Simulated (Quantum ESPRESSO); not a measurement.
# Monolayer Al2ZnS4: surface electronic structure, part 6 of 9

Wanted: the bands by layer, the work function or ionisation potential, and valence spectra of monolayer Al2ZnS4.

Quantum ESPRESSO 7.5; DFT, PBEsol, plane waves, ultrasoft GBRV pseudopotentials, scalar-relativistic (the session's first sound run).

So far, work function, upper face (eV): step 5 (planar potential and vacuum level) 6.73.

### Step 7. Bands by layer (continued)

Peaks of A(k,E) at the labelled points: for each region the eleven nearest the zero at most, each over 6 % of that point's highest, and the highest may be left out; weight and spread sum the levels within three half widths or 0.3 eV, so near peaks share levels. Peaks of the spectral function, the first 40 of 96 rows:

```tsv
point	weight on	E (eV)	A (1/eV)	weight near the peak	rms spread of levels (eV)
K	total	-7.02	2.377	2	0.213
K	total	-6.1	6.377	6	0.221
K	total	-5.08	2.781	3	0.241
K	total	-4.46	2.512	4	0.448
K	total	-3.98	3.46	3	0.241
K	total	-2.92	2.1	2	0.22
K	total	-2.5	2.023	2	0.22
K	total	-0.56	1.686	1	0
K	total	1.68	2.08	2	0.197
K	total	2.06	2.353	3	0.301
K	total	2.36	2.163	2	0.171
K	top	-6	4.321	4.325	0.274
K	top	-5.46	2.196	3.028	0.254
K	top	-4.48	1.281	0.829	0.235
K	top	-2.94	1.497	1.083	0.178
K	top	-0.56	1.546	0.955	0
K	middle	-7.44	1.584	0.991	0.097
K	middle	-6.24	1.712	1.218	0.114
K	middle	-5.64	1.346	1.76	0.425
K	middle	-5.06	1.075	1.412	0.432
K	middle	-4.44	0.797	1.284	0.213
K	middle	-3.96	1.661	1.284	0.213
K	middle	-2.5	0.961	0.663	0.166
K	middle	2.06	1.162	1.07	0.236
K	bottom	-7.02	1.543	0.952	0.062
K	bottom	-6.32	0.619	0.369	0.112
K	bottom	-5.06	0.785	0.557	0.251
K	bottom	-4.02	1.151	0.752	0.103
K	bottom	-2.5	0.121	0.068	0.192
K	bottom	1.66	1.318	0.954	0.167
K	bottom	2.38	1.307	0.935	0.146
Γ	total	-5.9	4.865	5	0.281
Γ	total	-5.14	2.251	1	0
Γ	total	-4.32	3.611	2	0
Γ	total	-3.54	2.386	3	0.262
Γ	total	-2.98	4.027	5	0.379
Γ	total	-2.54	3.889	4	0.234
Γ	total	-1.14	1.857	1	0
Γ	total	0.28	4.923	3	0.012
Γ	total	1.68	2.238	2	0.193
```

States with weight above 0.08 nearest the zero at K of the zone, within the window kept, -8.0 to 2.5 eV (levels that the program groups as degenerate share a row):

```tsv
E (eV)	weight, total	weight, top	weight, middle	weight, bottom
-5.05	1.00	0.03	0.49	0.43
-4.47	1.00	0.67	0.26	0.03
-4.03	1.00	0.01	0.39	0.58
-3.92	1.00	0.12	0.64	0.14
-2.93	1.00	0.86	0.11	0.02
-2.49	1.00	0.22	0.55	0.05
-0.56	1.00	0.95	0.02	0.00
1.65	1.00	0.02	0.19	0.73
2.05	1.00	0.03	0.62	0.22
2.39	1.00	0.01	0.26	0.71
```

States with weight above 0.08 nearest the zero at Γ of the zone, within the window kept, -8.0 to 2.5 eV (levels that the program groups as degenerate share a row):

```tsv
E (eV)	weight, total	weight, top	weight, middle	weight, bottom
-5.14	1.00	0.13	0.25	0.54
-4.33	2.00	0.00	0.03	1.97
-3.55	1.00	0.28	0.34	0.23
-2.99	2.00	0.00	1.82	0.07
-2.52	2.00	0.01	1.84	0.04
-1.14	1.00	0.63	0.25	0.08
0.28	2.00	1.99	0.01	0.00
0.30	1.00	0.02	0.09	0.87
1.66	1.00	0.05	0.73	0.15
2.05	1.00	0.02	0.85	0.05
```

States with weight above 0.08 nearest the zero at M of the zone, within the window kept, -8.0 to 2.5 eV (levels that the program groups as degenerate share a row):

```tsv
E (eV)	weight, total	weight, top	weight, middle	weight, bottom
-4.69	1.00	0.04	0.53	0.37
-4.39	1.00	0.01	0.90	0.06
-4.33	1.00	0.20	0.20	0.56
-2.82	1.00	0.24	0.51	0.08
-2.69	1.00	0.02	0.86	0.04
-1.25	1.00	0.97	0.03	0.00
-0.68	1.00	0.89	0.07	0.01
-0.20	1.00	0.02	0.26	0.67
0.98	1.00	0.03	0.43	0.49
1.54	1.00	0.01	0.45	0.53
```

### Step 8. With LDA: self-consistent run

This step: DFT, LDA, plane waves, ultrasoft GBRV pseudopotentials, scalar-relativistic (Quantum ESPRESSO 7.5).

The run is repeated with LDA on the same cell, to see how much the levels hang on the functional.

File scf.in:

```
&control
  calculation = 'scf'
  prefix = 'pes'
  outdir = './tmp'
  pseudo_dir = './pp'
  tprnfor = .true.
  tefield = .true.
  dipfield = .true.
/
&system
  ibrav = 0
  nat = 7
  ntyp = 3
  ecutwfc = 40.0
  ecutrho = 200.0
  occupations = 'smearing'
  nbnd = 34
  smearing = 'fd'
  degauss = 0.00367
  edir = 3
  emaxpos = 0.98
  eopreg = 0.04
  eamp = 0.0
/
&electrons
  conv_thr = 7e-09
  mixing_beta = 0.3
  electron_maxstep = 120
  mixing_mode = 'local-TF'
/
ATOMIC_SPECIES
S 32.0600 s_lda_v1.4.uspp.F.UPF
Zn 65.3800 zn_lda_v1.uspp.F.UPF
Al 26.9815 al_lda_v1.uspp.F.UPF
CELL_PARAMETERS angstrom
 3.688018000 0.000000000 0.000000000
 -1.844009000 3.193915790 0.000000000
 0.000000000 0.000000000 24.011671010
ATOMIC_POSITIONS crystal
S 0.666667140 0.333333750 0.681649660
Zn 0.333333880 0.666667160 0.656093360
S 0.333333180 0.666666530 0.548519470
Al 0.666666490 0.333333170 0.503625050
S -0.000000220 -0.000000190 0.445159240
Al -0.000000230 -0.000000210 0.353839360
S 0.666666430 0.333333120 0.315453810
K_POINTS automatic
12 12 1 0 0 0
```

Started as:

```
$ OMP_NUM_THREADS=1 mpirun -n 8 pw.x -nk 8 -in scf.in > scf.out
```

Log:

```text
[banner, memory and clock lines left out]
Program PWSCF v.7.5 starts

          URL

     Presently no symmetry can be used with electric field

     G-vector sticks info

     bravais-lattice index     =            0
     lattice parameter (alat)  =       6.9693  a.u.
     unit-cell volume          =    1908.6904 (a.u.)^3
     number of atoms/cell      =            7
     number of atomic types    =            3
     number of electrons       =        50.00
     number of Kohn-Sham states=           34
     kinetic-energy cutoff     =      40.0000  Ry
     charge density cutoff     =     200.0000  Ry
     scf convergence threshold =      7.0E-09
     mixing beta               =       0.3000
     number of iterations used =            8  local-TF  mixing
     Exchange-correlation= SLA  PZ   NOGX NOGC
                           (   1   1   0   0   0   0   0)

     celldm(1)=   6.969344  celldm(2)=   0.000000  celldm(3)=   0.000000
     celldm(4)=   0.000000  celldm(5)=   0.000000  celldm(6)=   0.000000

     crystal axes: (cart. coord. in units of alat)
               a(1) = (   1.000000   0.000000   0.000000 )
               a(2) = (  -0.500000   0.866025   0.000000 )
               a(3) = (   0.000000   0.000000   6.510725 )

     reciprocal axes: (cart. coord. in units 2 pi/alat)
               b(1) = (  1.000000  0.577351 -0.000000 )
               b(2) = (  0.000000  1.154701  0.000000 )
               b(3) = (  0.000000 -0.000000  0.153593 )

     PseudoPot. # 1 for S  read from file:
     ./pp/s_lda_v1.4.uspp.F.UPF
     Pseudo is Ultrasoft + core correction, Zval =  6.0
     Generated by new atomic code, or converted to UPF format
     Using radial grid of  907 points,  6 beta functions with:
                l(1) =   0
                l(2) =   0
                l(3) =   1
                l(4) =   1
                l(5) =   2
                l(6) =   2
     Q(r) pseudized with  8 coefficients,  rinner =    1.300   1.300   1.300
                                                       1.300   1.300

     PseudoPot. # 2 for Zn read from file:
     ./pp/zn_lda_v1.uspp.F.UPF
     Pseudo is Ultrasoft, Zval = 20.0
     Generated by new atomic code, or converted to UPF format
     Using radial grid of  943 points,  6 beta functions with:
                l(1) =   0
                l(2) =   0
                l(3) =   1
                l(4) =   1
                l(5) =   2
                l(6) =   2
     Q(r) pseudized with  8 coefficients,  rinner =    1.100   1.100   1.100
                                                       1.100   1.100

     PseudoPot. # 3 for Al read from file:
     ./pp/al_lda_v1.uspp.F.UPF
     Pseudo is Ultrasoft + core correction, Zval =  3.0
     Generated by new atomic code, or converted to UPF format
     Using radial grid of  893 points,  3 beta functions with:
                l(1) =   0
                l(2) =   1
                l(3) =   2
     Q(r) pseudized with  8 coefficients,  rinner =    0.900   0.900   0.900
                                                       0.900   0.900

     atomic species   valence    mass     pseudopotential
     S                 6.00    32.06000     S ( 1.00)
     Zn               20.00    65.38000     Zn( 1.00)
     Al                3.00    26.98150     Al( 1.00)

     No symmetry found

   Cartesian axes

     site n.     atom                  positions (alat units)
         1        S      tau(   1) = (   0.5000003   0.2886754   4.4380335  )
         2        Zn     tau(   2) = (   0.0000003   0.5773504   4.2716434  )
         3        S      tau(   3) = (  -0.0000001   0.5773499   3.5712594  )
         4        Al     tau(   4) = (   0.4999999   0.2886749   3.2789642  )
         5        S      tau(   5) = (  -0.0000001  -0.0000002   2.8983094  )
         6        Al     tau(   6) = (  -0.0000001  -0.0000002   2.3037508  )
         7        S      tau(   7) = (   0.4999999   0.2886748   2.0538330  )

     number of k points=    74  Fermi-Dirac smearing, width (Ry)=  0.0037
                       cart. coord. in units 2pi/alat
        k(    1) = (   0.0000000   0.0000000   0.0000000), wk =   0.0138889
        k(    2) = (   0.0000000   0.0962251   0.0000000), wk =   0.0277778
        k(    3) = (   0.0000000   0.1924502   0.0000000), wk =   0.0277778
        k(    4) = (   0.0000000   0.2886753   0.0000000), wk =   0.0277778
        k(    5) = (   0.0000000   0.3849004   0.0000000), wk =   0.0277778
        k(    6) = (   0.0000000   0.4811254   0.0000000), wk =   0.0277778
        k(    7) = (   0.0000000  -0.5773505   0.0000000), wk =   0.0138889
        k(    8) = (   0.0833333   0.0481125   0.0000000), wk =   0.0277778
        k(    9) = (   0.0833333   0.1443376   0.0000000), wk =   0.0277778
        k(   10) = (   0.0833333   0.2405627   0.0000000), wk =   0.0277778
        k(   11) = (   0.0833333   0.3367878   0.0000000), wk =   0.0277778
        k(   12) = (   0.0833333   0.4330129   0.0000000), wk =   0.0277778
        k(   13) = (   0.0833333   0.5292380   0.0000000), wk =   0.0277778
        k(   14) = (   0.0833333  -0.5292380   0.0000000), wk =   0.0277778
        k(   15) = (   0.0833333  -0.4330129   0.0000000), wk =   0.0277778
        k(   16) = (   0.0833333  -0.3367878   0.0000000), wk =   0.0277778
[...]
k(   67) = (   0.4166667   0.1443376   0.0000000), wk =   0.0277778
        k(   68) = (  -0.5000000  -0.2886753   0.0000000), wk =   0.0138889
        k(   69) = (  -0.5000000  -0.1924502   0.0000000), wk =   0.0277778
        k(   70) = (  -0.5000000  -0.0962251   0.0000000), wk =   0.0277778
        k(   71) = (  -0.5000000   0.0000000   0.0000000), wk =   0.0277778
        k(   72) = (  -0.5000000   0.0962251   0.0000000), wk =   0.0277778
        k(   73) = (  -0.5000000   0.1924502   0.0000000), wk =   0.0277778
        k(   74) = (  -0.5000000  -0.8660258   0.0000000), wk =   0.0138889

     Dense  grid:    91297 G-vectors     FFT dimensions: (  32,  32, 216)

     Smooth grid:    65061 G-vectors     FFT dimensions: (  30,  30, 192)

     Initial potential from superposition of free atoms

     starting charge      49.9954, renormalised to      50.0000

     negative rho (up, down):  4.326E-04 0.000E+00

     Adding external electric field

     Computed dipole along edir(3) :
        Dipole               -0.0245 Ry au,         -0.0623 Debye
        Dipole field         -0.0002 Ry au,

        Potential amp.        0.0141 Ry
        Total length         43.5605 bohr

     Starting wfcs are   37 randomized atomic wfcs

[...]
4.6405   4.7737

          k = 0.0000 0.1925 0.0000 (  8062 PWs)   bands (ev):

  -123.5696 -78.2167 -78.1899 -78.1898 -15.0635 -14.3865 -12.9272 -11.6886
    -6.8811  -6.0014  -5.9372  -5.5392  -5.4458  -5.4063  -4.9214  -4.6302
    -4.0054  -3.7567  -2.9124  -2.8626  -2.6150  -1.8067  -0.6313  -0.3845
     0.3872   1.6008   2.4695   3.0664   3.5726   3.9362   4.0940   4.3955
     4.9731   5.2641

          k = 0.0000 0.2887 0.0000 (  8126 PWs)   bands (ev):

  -123.5696 -78.2167 -78.1899 -78.1898 -14.8078 -14.1292 -12.8112 -11.4852
    -6.9526  -5.9729  -5.8680  -5.7942  -5.5299  -5.4301  -5.4038  -5.0876
    -4.2627  -4.2269  -3.2586  -3.1494  -2.8614  -1.8626  -1.5918  -0.3073
    -0.0044   1.2472   2.2967   3.0439   3.8606   4.4196   4.4929   4.9870
     5.0963   5.5083

          k = 0.0000 0.3849 0.0000 (  8150 PWs)   bands (ev):

[...]
5.4032   5.7841

          k = 0.0000 0.4811 0.0000 (  8176 PWs)   bands (ev):

[...]
5.4598   6.1420

          k = 0.0000-0.5774 0.0000 (  8180 PWs)   bands (ev):

[...]
5.3719   6.1962

          k = 0.0833 0.0481 0.0000 (  8062 PWs)   bands (ev):

[...]
4.6405   4.7737

          k = 0.0833 0.1443 0.0000 (  8103 PWs)   bands (ev):

[...]
4.9858   5.1637

          k = 0.0833 0.2406 0.0000 (  8126 PWs)   bands (ev):

[...]
5.1106   5.4944

          k = 0.0833 0.3368 0.0000 (  8145 PWs)   bands (ev):

[...]
5.2620   5.7453

          k = 0.0833 0.4330 0.0000 (  8174 PWs)   bands (ev):

[...]
5.6603   5.9128

          k = 0.0833 0.5292 0.0000 (  8164 PWs)   bands (ev):

[...]
5.5196   6.3968

          k = 0.0833-0.5292 0.0000 (  8164 PWs)   bands (ev):

[...]
k = 0.0833-0.4330 0.0000 (  8174 PWs)   bands (ev):

[...]
k = 0.0833-0.3368 0.0000 (  8145 PWs)   bands (ev):

[...]
k = 0.0833-0.2406 0.0000 (  8126 PWs)   bands (ev):

[...]
k = 0.0833-0.1443 0.0000 (  8103 PWs)   bands (ev):

[...]
k = 0.0833-0.0481 0.0000 (  8062 PWs)   bands (ev):

[...]
k = 0.1667 0.0962 0.0000 (  8062 PWs)   bands (ev):

[...]
k = 0.1667 0.1925 0.0000 (  8126 PWs)   bands (ev):

[...]
k = 0.1667 0.2887 0.0000 (  8163 PWs)   bands (ev):

[...]
k = 0.1667 0.3849 0.0000 (  8185 PWs)   bands (ev):

[...]
k = 0.1667-0.4811 0.0000 (  8183 PWs)   bands (ev):

[...]
k = 0.1667-0.3849 0.0000 (  8185 PWs)   bands (ev):

[...]
k = 0.1667-0.2887 0.0000 (  8163 PWs)   bands (ev):

[...]
k = 0.1667-0.1925 0.0000 (  8126 PWs)   bands (ev):

[...]
k = 0.1667-0.0962 0.0000 (  8062 PWs)   bands (ev):

[...]
k = 0.1667-0.0000 0.0000 (  8103 PWs)   bands (ev):

[...]
k = 0.2500-0.4330 0.0000 (  8207 PWs)   bands (ev):

[...]
k = 0.2500-0.3368 0.0000 (  8185 PWs)   bands (ev):

[...]
k = 0.2500-0.2406 0.0000 (  8145 PWs)   bands (ev):

[...]
k = 0.2500-0.1443 0.0000 (  8126 PWs)   bands (ev):

[...]
k = 0.2500-0.0481 0.0000 (  8126 PWs)   bands (ev):

[...]
k = 0.3333-0.3849 0.0000 (  8183 PWs)   bands (ev):

[...]
k = 0.3333-0.2887 0.0000 (  8174 PWs)   bands (ev):

[...]
k = 0.3333-0.1925 0.0000 (  8150 PWs)   bands (ev):

[...]
k = 0.3333-0.0962 0.0000 (  8145 PWs)   bands (ev):

[...]
k = 0.4167 0.2406 0.0000 (  8176 PWs)   bands (ev):

[...]
k = 0.4167 0.3368 0.0000 (  8164 PWs)   bands (ev):

[...]
k = 0.4167 0.4330 0.0000 (  8175 PWs)   bands (ev):

[...]
k = 0.4167 0.5292 0.0000 (  8177 PWs)   bands (ev):

[...]
k = 0.4167 0.6255 0.0000 (  8177 PWs)   bands (ev):

[...]
k = 0.4167 0.7217 0.0000 (  8175 PWs)   bands (ev):

[...]
k = 0.4167-0.3368 0.0000 (  8164 PWs)   bands (ev):

[...]
k = 0.4167-0.2406 0.0000 (  8176 PWs)   bands (ev):

[...]
k = 0.4167-0.1443 0.0000 (  8174 PWs)   bands (ev):

[...]
k = 0.4167-0.0481 0.0000 (  8185 PWs)   bands (ev):

[...]
k = 0.4167 0.0481 0.0000 (  8185 PWs)   bands (ev):

[...]
k = 0.4167 0.1443 0.0000 (  8174 PWs)   bands (ev):

[...]
5.6603   5.9128

          k =-0.5000-0.2887 0.0000 (  8180 PWs)   bands (ev):

[...]
5.3719   6.1963

          k =-0.5000-0.1925 0.0000 (  8164 PWs)   bands (ev):

[...]
5.5196   6.3968

          k =-0.5000-0.0962 0.0000 (  8183 PWs)   bands (ev):

[...]
5.8692   6.1236

          k =-0.5000 0.0000 0.0000 (  8207 PWs)   bands (ev):

[...]
5.6122   5.8257

          k =-0.5000 0.0962 0.0000 (  8183 PWs)   bands (ev):

[...]
5.8692   6.1236

          k =-0.5000 0.1925 0.0000 (  8164 PWs)   bands (ev):

  -123.5696 -78.2167 -78.1900 -78.1899 -14.1570 -13.4604 -12.6572 -11.0249
    -7.9386  -6.8735  -6.0041  -5.7780  -5.7372  -5.4534  -5.3885  -5.1816
    -4.9236  -4.4017  -4.2647  -3.8802  -3.5638  -2.3525  -2.1099  -0.9467
    -0.0703   0.7271   1.8102   2.2989   4.0189   4.1800   4.7728   5.1911
     5.5196   6.3956

          k =-0.5000-0.8660 0.0000 (  8180 PWs)   bands (ev):

  -123.5696 -78.2167 -78.1900 -78.1899 -14.1515 -13.4508 -12.6697 -11.0224
    -8.0304  -6.9449  -6.0380  -5.7911  -5.7347  -5.4307  -5.3751  -5.1590
    -4.6970  -4.4635  -4.0896  -3.7783  -3.7329  -2.2349  -2.0769  -0.6927
    -0.1027   0.3585   1.5038   2.0857   3.8742   4.4804   4.5990   4.9402
     5.3719   6.1962

     the Fermi energy is     0.5569 ev

!    total energy              =    -571.33997764 Ry
     estimated scf accuracy    <          3.8E-09 Ry
     smearing contrib. (-TS)   =      -0.00047312 Ry
     internal energy E=F+TS    =    -571.33950452 Ry

     The total energy is F=E-TS. E is the sum of the following terms:
     one-electron contribution =   -2329.51695790 Ry
     hartree contribution      =    1171.10080900 Ry
     xc contribution           =     -83.71985668 Ry
     ewald contribution        =     670.79544428 Ry
     electric field correction =       0.00105679 Ry

     convergence has been achieved in  22 iterations

     negative rho (up, down):  4.279E-04 0.000E+00

     Forces acting on atoms (cartesian axes, Ry/au):

     atom    1 type  1   force =    -0.00000013   -0.00000003   -0.00453204
     atom    2 type  2   force =     0.00000151    0.00000172    0.00326278
     atom    3 type  1   force =    -0.00000021   -0.00000021   -0.00031555
     atom    4 type  3   force =    -0.00000029   -0.00000036    0.00073177
     atom    5 type  1   force =    -0.00000028   -0.00000027   -0.00123505
     atom    6 type  3   force =    -0.00000027   -0.00000032   -0.00173353
     atom    7 type  1   force =    -0.00000033   -0.00000053    0.00382161

     Total force =     0.007138     Total SCF correction =     0.000244

     XML data file, charge density, pseudopotentials, collected wavefunctions

                                        0.00s GPU  (    1240 calls)
[key lines of the parts left out:]
Dipole field         -0.0026 Ry au,
```

Elapsed: 3.8 min, on 8 MPI ranks of Arm Neoverse N1, shared host; 30 min of CPU time.

This step gave:

```
free energy  : -7773.4764 eV
Fermi energy : 0.5569 eV
```

### Step 9. With LDA: planar potential

pp.x writes the bare plus Hartree potential and average.x takes its planar mean, whose flat part in the vacuum is the vacuum level.

File pp.in:

```
&inputpp
  prefix = 'pes'
  outdir = './tmp'
  filplot = 'v.dat'
  plot_num = 11
/
```

File average.in:

```
1
v.dat
1.0
400
3
3.779
```

Started as:

```
$ OMP_NUM_THREADS=1 pp.x -in pp.in > pp.out
$ OMP_NUM_THREADS=1 average.x < average.in > average.out
```

Log:

```text
[banner, memory and clock lines left out]
Program POST-PROC v.7.5 starts

          URL

     ./tmp/pes.save/

     IMPORTANT: XC functional enforced from input :
     Exchange-correlation= PZ
                           (   1   1   0   0   0   0   0)
     Any further DFT definition will be discarded
     Please, verify this is what you really want

     G-vector sticks info

     negative rho (up, down):  4.279E-04 0.000E+00

     Adding external electric field

     Computed dipole along edir(3) :
        Dipole               -0.4006 Ry au,         -1.0183 Debye
        Dipole field         -0.0026 Ry au,

        Potential amp.        0.2298 Ry
        Total length         43.5605 bohr

     Calling punch_plot, plot_num =  11

     Adding external electric field

     Computed dipole along edir(3) :
        Dipole               -0.4006 Ry au,         -1.0183 Debye
        Dipole field         -0.0026 Ry au,

        Potential amp.        0.2298 Ry
        Total length         43.5605 bohr

     Writing data to file  v.dat
     Message from routine chdens:
     namelist plot not found or invalid, exiting
```

Elapsed: 3.3 s, on 1 MPI rank.

This step gave:

| Property | Result |
| --- | --- |
| work function, upper face | 6.927 eV |
| work function, lower face | 3.670 eV |

From the Fermi level. Table of planar mean, electrostatic potential by z:

```tsv
z (Å)	planar mean, electrostatic potential (eV)
0.0	5.30
0.5	3.71
1.0	3.67
1.5	3.67
2.0	3.67
2.5	3.67
3.0	3.67
3.5	3.67
4.0	3.67
4.5	3.67
5.0	3.66
5.5	3.60
6.0	3.35
6.5	2.14
7.0	-3.20
7.5	-12.8
8.0	-12.7
8.5	-10.4
9.0	-4.92
9.5	0.286
10.0	-0.695
10.5	-8.89
11.0	-8.37
11.5	-5.07
12.0	-8.60
12.5	-8.38
13.0	-11.1
13.5	-6.58
14.0	2.02
14.5	3.87
15.0	1.70
15.5	-5.29
16.0	-12.4
16.5	-10.1
17.0	0.885
17.5	5.60
18.0	6.65
18.5	6.87
19.0	6.91
19.5	6.92
20.0	6.93
20.5	6.93
21.0	6.93
21.5	6.93
22.0	6.93
22.5	6.93
23.0	6.93
23.5	6.90
```

For the work function, upper face, step 5 gave 6.73 eV; this run, with LDA ultrasoft GBRV and potentials gbrv-LDA-1.5, gives 6.93 eV (+3 %).

[end of part 6 of 9]

[Logs are printed without paths, hosts, clocks, repeated set-up lines and the standing remarks that a program may print on its own settings, such as how far it seeks lower states.]

[Hosts, paths, dates, database ids (printed as entryN), source tags and the programs' standing remarks are cut or masked in the printed files.]

[Maps of the electrostatic potential energy from the unnamed code leave out the sawtooth potential of an applied field or a dipole correction, so their vacuum need not be flat; work functions include it.]
